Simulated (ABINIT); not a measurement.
Two runs on Cs2SnI6 (Fm-3m).

The structure is cubic, space group Fm-3m (No. 225). The conventional cell has a = 11.628 Å, b = 11.628 Å, c = 11.628 Å, α = 90.00°, β = 90.00°, γ = 90.00°. Nearest to Cs lie 12 I at 4.11 Å. Sn has 6 I at 2.85 Å nearest. I has 1 Sn at 2.85 Å and 4 Cs at 4.11 Å nearest. Farther neighbours and most contacts between anions are not listed.

```xyz
9
Lattice="0.0000 5.8138 5.8138 5.8138 0.0000 5.8138 5.8138 5.8138 0.0000" Properties=species:S:1:pos:R:3 pbc="T T T"
Cs    2.9069    2.9069    2.9069
Cs    8.7207    8.7207    8.7207
Sn    0.0000    0.0000    0.0000
I     2.8529    5.8138    5.8138
I     5.8138    2.8529    5.8138
I     8.7747    5.8138    5.8138
I     5.8138    8.7747    5.8138
I     5.8138    5.8138    2.8529
I     5.8138    5.8138    8.7747
```

The cell and positions come from the Crystallography Open Database and are kept as given unless a step says otherwise. Spin-orbit coupling is left out unless a run names it.

The first (ABINIT, G0W0 on PBE, norm-conserving files, 2×2×2 mesh, 308 bands, screening to 89.8 eV, Godby-Needs plasmon pole) moved the gap on the mesh from 0.17 eV to 1.35 eV.

What gap does the second give (ABINIT, evGW0 on PBE, norm-conserving files, 2×2×2 mesh, 308 bands, screening to 89.8 eV, Godby-Needs plasmon pole, carried to self-consistency)?

1.50 eV, that is +0.15 eV from the first. Updating the levels in G widens the gap a little.

The 2×2×2 mesh is coarse for this cell, which bears on the long-range parts of exchange and screening.

The many-body steps are scalar-relativistic: spin-orbit coupling is not in them.

Wall times in the study that this comes from, which may hold more runs than are used here (ABINIT, PBE, Cs2SnI6, 9 atoms, cutoff 38 Ha), on shared hosts:

| run | k-mesh | bands | screening cutoff | frequencies | hardware | runs | wall time |
| --- | --- | --- | --- | --- | --- | --- | --- |
| SCF | 4×4×4 | – | – | – | 8 MPI ranks of Arm Neoverse V1 | 1 | 7 min |
| states at fixed density | 2×2×2 | 338 | – | – | 3 MPI ranks × 2 threads of Arm Neoverse V1 | 1 | 11 min |
| screening | 2×2×2 | 308 | 3.3 Ha | plasmon pole | 8 MPI ranks of Arm Neoverse V1 | 1 | 11 min |
| G0W0 self-energy | 2×2×2 | 308 | 3.3 Ha | plasmon pole | 8 MPI ranks of Arm Neoverse V1 | 1 | 36 s |
| evGW0 self-energy, one cycle | 2×2×2 | 308 | 3.3 Ha | plasmon pole | 8 MPI ranks of Arm Neoverse V1 | 4 | 8.4 min each |

Each time is that of one step. Some steps read the files of earlier runs, which need not all be listed here.

[Paths, hosts, dates, memory and timing lines, banners, echoed tables and standing remarks are left out of the program output.]

[Logs are printed without paths, hosts, clocks, repeated set-up lines and the standing remarks that a program may print on its own settings, such as how far it seeks lower states.]

[Runs of the session that timed out or met a known fault of the program may be left out.]

[Hosts, paths, dates, database ids (printed as entryN), source tags and the programs' standing remarks are cut or masked in the printed files.]

[G0W0 gaps are taken among the corrected bands and points alone; a level outside them can change the order at an edge.]

[Where the unnamed code stands beside ABINIT at settings called matched, ABINIT's density can come from a denser mesh and the files from another edition; pairs whose starting gaps differed by over 0.03 eV were left out, so agreement reads better than it is.]
